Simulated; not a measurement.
# The substitutional impurity Ru_Al in Al2O3 (R-3c) at charge 0, part 2 of 2

One charge state (0) of a substitutional impurity in Al2O3 (R-3c), run in a cell of 80 host atoms with 1 Al taken out and 1 Ru put in.

Plane-wave PAW DFT, PBEsol; relaxation and single points of a defect supercell.

So far: Set-up; Geometry, PBEsol.

## Step 3: Single point on the relaxed structure

Level of this step: plane-wave PAW DFT, PBEsol; single point of a neutral defect supercell on the structure relaxed with PBEsol; PAW set soft_1.

Defect states can disperse in a cell of this size, so the energy is taken again at a 2×2×2 shifted mesh, on the relaxed structure. This run also reports how far each state near the gap is spread, and the spin density at the nuclei.

The sampling is now a 2×2×2 shifted mesh.

Input file q0_M3.point/input.yaml:

```yaml
crystal:
  checkpoint: "../q0_M3.relax.run"
  host: checkpoint
basis:
  ecutwfc: 420
  xc_grid: 2
hamiltonian:
  xc: pbesol
  pseudopotentials: { kind: paw, paw: { folder: soft_1 }, xc_functional: pbe }
kpoints:
  mp_grid: { grid: [2, 2, 2], shift: [0.5, 0.5, 0.5] }
magnetization:
  spin_polarized: true
  initial_magnetization: 3
  spin_locking: { lock_magnetization: hard }
scf:
  occupations: { method: fermi_dirac, width: 0.01 }
  max_iter: 60
output:
  forces: true
  eigenvalues: true
  charged_corrections:
    epsilon: [3.29, 3.29, 3.26]
    static_epsilon: [9.66, 9.66, 11.75]
    defect_position: [0.426023, 0.426023, 0.426023]
  eigenstates: { localisation: true }
  populations: true
  efg: {}
checkpoint:
  read: "../q0_M3.relax.run"
  write: "../q0_M3.point.run"
  compress: false
  write_wavefunctions: false
  write_every: 100000
```

Launch:

```console
$ dft run input.yaml --threads 4 --pin off --max-ram 15073MiB --backend cpu --events-out ev --progress --plain --runs-dir out
```

Numbers of over 12 decimals in the logs are rounded to 6 here.

What it wrote:

```text
[...]
crystal.checkpoint: the structure is that of <dir>, a `relax` run, at its step 10: its result, under pbesol at a charge of 0 e; 80 atoms read, 1 with a starting moment; crystal.structure_sha256 for this input is
Ru: output.efg is read without spin–orbit coupling, which moves field gradients at and beside such atoms by some per cent and up to a factor of two; PAW files take it under magnetization.noncollinear and magnetization.spin_orbit
[...]
Crystal: 80 atoms, lattice volume = 684.717 Å³
Basis set: ecut = 420 eV, 13355 PW (Γ), exchange–correlation on 144×144×144 points (8 copies of the dense FFT grid, shifted against one another)
Bands: 280, of which v1, the nominal top of the filled ones, is band 199 counted from 1 (198 counted from 0)
Symmetry: 1 space group operations
[...]
k-points: 4 of 8 (time reversal used)
[...]
Stability of the state it starts from, as read at its close in the collinear treatment: not read negative (Ritz values of 1 − χ₀K, real part plus size of imaginary part, from 0.20 to 0.51, by its mixing steps under no symmetry); [...]
Starting moments: Σ|m| = 3 μB on 1 of 80 sites; this step starts from the density that it was given
[...]
iter 1 solved again at ethr=1.95e-7 eV; its pass at ethr=3.10e-3 eV (dr2=7.74e-4 eV) is discarded
[...]
SCF iter   9: F=-49114.083123 eV  HF=-49114.083123 eV  |F-HF|=8.06e-9  |Δ(HF+E_count)|=  7.71e-10  Δρ=1.27e-6 (↑7.23e-7 ↓1.27e-6)  dr2=1.45e-8  dr2_m=2.26e-9  M=3.000 μB ∫|m|=3.040 μB  ethr=2.52e-11  ⟨swp⟩=8.6  Hψ=8192  notcnv=0
SCF 1 converged in 9 iterations: F = -49114.083123 eV  dr2 = 1.45e-8
[...]
SCF converged after 9 iterations
[...]
Magnetization: 3.0000 μB (200.0000 up, 197.0000 down)
Absolute magnetization: 3.0409 μB (∫|ρ↑−ρ↓|, with the PAW one-centre terms)
[...]
Per-site moments (μB) at R_I (Å): [(0.000100459, 0.762078), (1.689914, 0.816866), (8.891714294734492e-5, 0.766375), [... 77 left out ...]
Free energy (F): -49114.083123 eV
[...]
Internal energy: -49114.083111 eV  (E = F + TS)
E sigma→0 (E₀):  -49114.083117 eV
Entropy (-TS):   -0.000012 eV (-0.000 meV/atom)
Fermi energy:    10.986333 (↑ 11.928746, ↓ 10.344615) eV
[...]
--- Forces (eV/Å), atoms counted from 1 ---
  atom   1  Al    -0.00209309    -0.00447632     0.00885897
  atom   2  Ru     0.00318395    -0.00209622    -0.02036916
  [... 15 atoms left out ...]
  atom  18  O      0.00281067     0.00989437     0.02233746
  [... 1 atom left out ...]
  atom  20  O     -0.00582812     0.00477560     0.00315939
  [... 4 atoms left out ...]
  atom  25  O      0.00946945     0.00444257     0.00127904
  atom  26  O      0.00038782     0.00982419     0.00260289
  [... 20 atoms left out ...]
  atom  47  O     -0.00250831     0.00043117    -0.00944582
  [... 1 atom left out ...]
  atom  49  O      0.00746729    -0.01552813     0.00876299
  [... 3 atoms left out ...]
  atom  53  Al    -0.01306369    -0.00142297     0.00737626
  [... 9 atoms left out ...]
  atom  63  Al     0.00106727     0.00009037     0.00041702
  [... 17 atoms left out ...]
  max |Σ_I F_I| component: 1.64e-5 eV/Å
--- PAW observables at the nuclei: V_zz in 10²¹ V/m², potentials from the cell's mean, atoms counted from 1 ---
  atom   1  Al V_zz =    +1.071990   η = 0.4368   by run symmetry: allowed
            electrostatic potential = -1231.694332 V   contact ρ = 10081.742294 e/Å³   contact ρ_s (e/Å³): all electrons +0.011909, valence +0.012249
  atom   2  Ru V_zz =   -16.105182   η = 0.8914   by run symmetry: allowed
[...]
atom  18  O  V_zz =    -4.193825   η = 0.4616   by run symmetry: allowed
[...]
atom  20  O  V_zz =    +4.104893   η = 0.4303   by run symmetry: allowed
[...]
atom  25  O  V_zz =    -3.888322   η = 0.9410   by run symmetry: allowed
[...]
atom  26  O  V_zz =    -3.666499   η = 0.5859   by run symmetry: allowed
[...]
atom  47  O  V_zz =    -4.978990   η = 0.4207   by run symmetry: allowed
[...]
atom  49  O  V_zz =    -5.192700   η = 0.7817   by run symmetry: allowed
[...]
atom  53  Al V_zz =    +0.515368   η = 0.6068   by run symmetry: allowed
[...]
atom  63  Al V_zz =    -0.660849   η = 0.5418   by run symmetry: allowed
[...]
--- Band table (eV; the first three rows and the last of 8) ---
[...]
[... further k-points left out ...]
--- Löwdin populations: 80 sites ---
  site symbol       q [e]    m [muB]
     0     Al      1.7750     0.0029
     1     Ru     14.7270     2.3246
  [... 15 atoms left out ...]
    17      O      6.7798     0.1371
  [... 1 atom left out ...]
    19      O      6.7146     0.0775
  [... 4 atoms left out ...]
    24      O      6.7199     0.0526
    25      O      6.7723     0.1972
  [... 20 atoms left out ...]
    46      O      6.7315     0.0446
  [... 1 atom left out ...]
    48      O      6.7179     0.0636
  [... 3 atoms left out ...]
    52     Al      1.7655     0.0007
  [... 9 atoms left out ...]
    62     Al      1.7680    -0.0003
  [... 17 atoms left out ...]
  spilling = 0.007738 (of n_electrons = 397.000000)
```

Wall time 2.2 min (4 threads of Arm Neoverse V2, shared host); peak memory 4.1 GiB; 8.1 min of CPU time.

Under PBEsol at a 2×2×2 shifted mesh the largest force component on this structure is 0.02 eV/Å.

States next to the filling edge at the first k-point, on the run's own zero (eigenstates.tsv). The participation number counts the atoms that a state is spread over, of 80; bands count from 0.

| spin | band | energy (eV) | occupation | participation | largest share on | share |
| --- | --- | --- | --- | --- | --- | --- |
| down | 191 | 7.550 | 1.00 | 43.7 | O40 | 0.05 |
| down | 192 | 7.572 | 1.00 | 43.9 | O47 | 0.04 |
| down | 193 | 7.664 | 1.00 | 30.9 | O18 | 0.11 |
| down | 194 | 7.733 | 1.00 | 50.0 | O76 | 0.03 |
| down | 195 | 7.827 | 1.00 | 20.1 | O18 | 0.14 |
| down | 196 | 10.245 | 1.00 | 2.0 | Ru2 | 0.70 |
| down | 197 | 10.443 | 0.00 | 1.9 | Ru2 | 0.72 |
| down | 198 | 10.597 | 0.00 | 1.9 | Ru2 | 0.72 |
| down | 199 | 12.975 | 0.00 | 2.4 | Ru2 | 0.62 |
| down | 200 | 13.231 | 0.00 | 2.6 | Ru2 | 0.60 |
| down | 201 | 14.188 | 0.00 | 79.2 | O29 | 0.02 |
| up | 194 | 7.716 | 1.00 | 50.1 | O80 | 0.03 |
| up | 195 | 7.758 | 1.00 | 39.7 | O79 | 0.06 |
| up | 196 | 8.767 | 1.00 | 2.6 | Ru2 | 0.61 |
| up | 197 | 8.883 | 1.00 | 2.5 | Ru2 | 0.62 |
| up | 198 | 9.406 | 1.00 | 2.2 | Ru2 | 0.66 |
| up | 199 | 11.533 | 1.00 | 2.9 | Ru2 | 0.55 |
| up | 200 | 12.342 | 0.00 | 2.9 | Ru2 | 0.56 |
| up | 201 | 14.160 | 0.00 | 79.2 | O29 | 0.02 |
| up | 202 | 15.628 | 0.00 | 77.8 | O25 | 0.02 |
| up | 203 | 16.672 | 0.00 | 74.3 | O56 | 0.02 |
| up | 204 | 16.757 | 0.00 | 69.8 | Ru2 | 0.03 |

Under PBEsol at the first k-point of a 2×2×2 shifted mesh, the highest filled state is spin up, spread over 3 of 80 atoms, and the lowest empty one, 1.09 eV below it, is spin down, spread over 2 of 80 atoms.

Löwdin populations of the atoms near the centre, and their excess over far atoms of the same element, which can also hold differences between inequivalent host sites (the log counts sites from 0):

| atom | distance from the centre (Å) | electrons | excess |
| --- | --- | --- | --- |
| Ru2 | 0.07 | 14.727 | - |
| O49 | 1.98 | 6.718 | -0.056 |
| O20 | 2.01 | 6.715 | -0.060 |
| O25 | 2.04 | 6.720 | -0.054 |
| O47 | 2.04 | 6.732 | -0.043 |
| O26 | 2.10 | 6.772 | -0.002 |
| O18 | 2.18 | 6.780 | 0.006 |
| Al1 | 2.68 | 1.775 | 0.030 |

The largest moments in the atoms' spheres: Ru2 1.69, O26 0.15, O18 0.11, O20 0.06, O49 0.05, O25 0.04 μB.

Isotropic hyperfine couplings from the contact spin densities (Fermi contact term with core polarisation, no dipolar part), the largest:

| atom | isotope | distance from the centre (Å) | contact spin density (e/Å³) | A (MHz) |
| --- | --- | --- | --- | --- |
| Ru2 | 101Ru | 0.07 | -3.98 | 45.3 |
| O18 | 17O | 2.18 | 0.963 | -28.8 |
| O26 | 17O | 2.10 | 0.939 | -28.1 |
| O47 | 17O | 2.04 | 0.270 | -8.1 |
| O25 | 17O | 2.04 | 0.246 | -7.4 |
| O20 | 17O | 2.01 | 0.196 | -5.9 |
| O49 | 17O | 1.98 | 0.173 | -5.2 |
| Al34 | 27Al | 3.53 | 0.0839 | 4.8 |
| Al64 | 27Al | 3.55 | 0.0803 | 4.6 |
| Al21 | 27Al | 3.28 | 0.0576 | 3.3 |

From the caveats of place-levels on the PBEsol run of this state at a 2×2×2 shifted mesh, each cut to its opening words:

- charge 0 (3 μB): its moments are held at its close (magnetization.spin_locking), by a field of 0.546 eV a Bohr magneton, and its energy and levels are of the state that this [...]

## Step 4: Outcome

| Property | Result |
| --- | --- |
| charge | 0 |
| total moment | 3.00 μB, locked in the input |
| energy over the lowest state of this charge, uncorrected | 1.96 eV |
| energy gained in the first finished relaxation of this state as set up | 3.64 eV, from the randomly displaced start |
| largest displacement from the ideal sites | 0.26 Å |
| neighbours of Ru2 | O 1.98, O 1.99, O 2.05, O 2.06, O 2.08, O 2.24 Å |
| move of Ru2 off its site | 0.07 Å |
| highest filled state at the first k-point | spin up, spread over 3 of 80 atoms |
| lowest empty state at the first k-point | 1.09 eV below it, spin down, spread over 2 of 80 atoms |
| largest moment in an atom's sphere | 1.69 μB on Ru2 |
| largest contact hyperfine coupling | 45 MHz (101Ru, Ru2) |

In words: At charge 0 the cell relaxes by 3.64 eV from its start (a figure that depends in part on that start) in its first finished relaxation; after the last one (PBEsol) atoms stand up to 0.26 Å from the ideal sites; at the first k-point the highest filled state is spread over 3 of 80 atoms and the lowest empty one lies 1.09 eV below it. place-levels (PBEsol) holds charge 0 at 1 μB (lowest), 3 μB (1.96 eV over the lowest) and 5 μB (3.09 eV over the lowest), and puts (+1/0) at 1.93 eV and (0/−1) at 3.36 eV above the valence top, with a gap of 6.04 eV. Another run of this charge, with another spin or start, lies 1.96 eV lower under PBEsol at a 2×2×2 shifted mesh, so this is not the ground state. The energy fell by 3.642 eV from the randomly displaced start; against the sites as typed, O26 ends farthest off, by 0.26 Å, once the mean shift is taken out. Keep in mind: PBEsol makes the gap too small and tends to spread out bound carriers; spin–orbit coupling, which can matter with heavy atoms, is left out.

[Logs are printed without paths, hosts, clocks, repeated set-up lines and the standing remarks that a program may print on its own settings, such as how far it seeks lower states.]

[Hosts, paths, dates, database ids (printed as entryN), source tags and the programs' standing remarks are cut or masked in the printed files.]

[A defect's name tells the site on which it was built; relaxed atoms can leave that site.]

[For some hosts the program warned that the k-mesh of the response run may be too coarse for force constants and the static dielectric constant; such warnings are not shown here.]
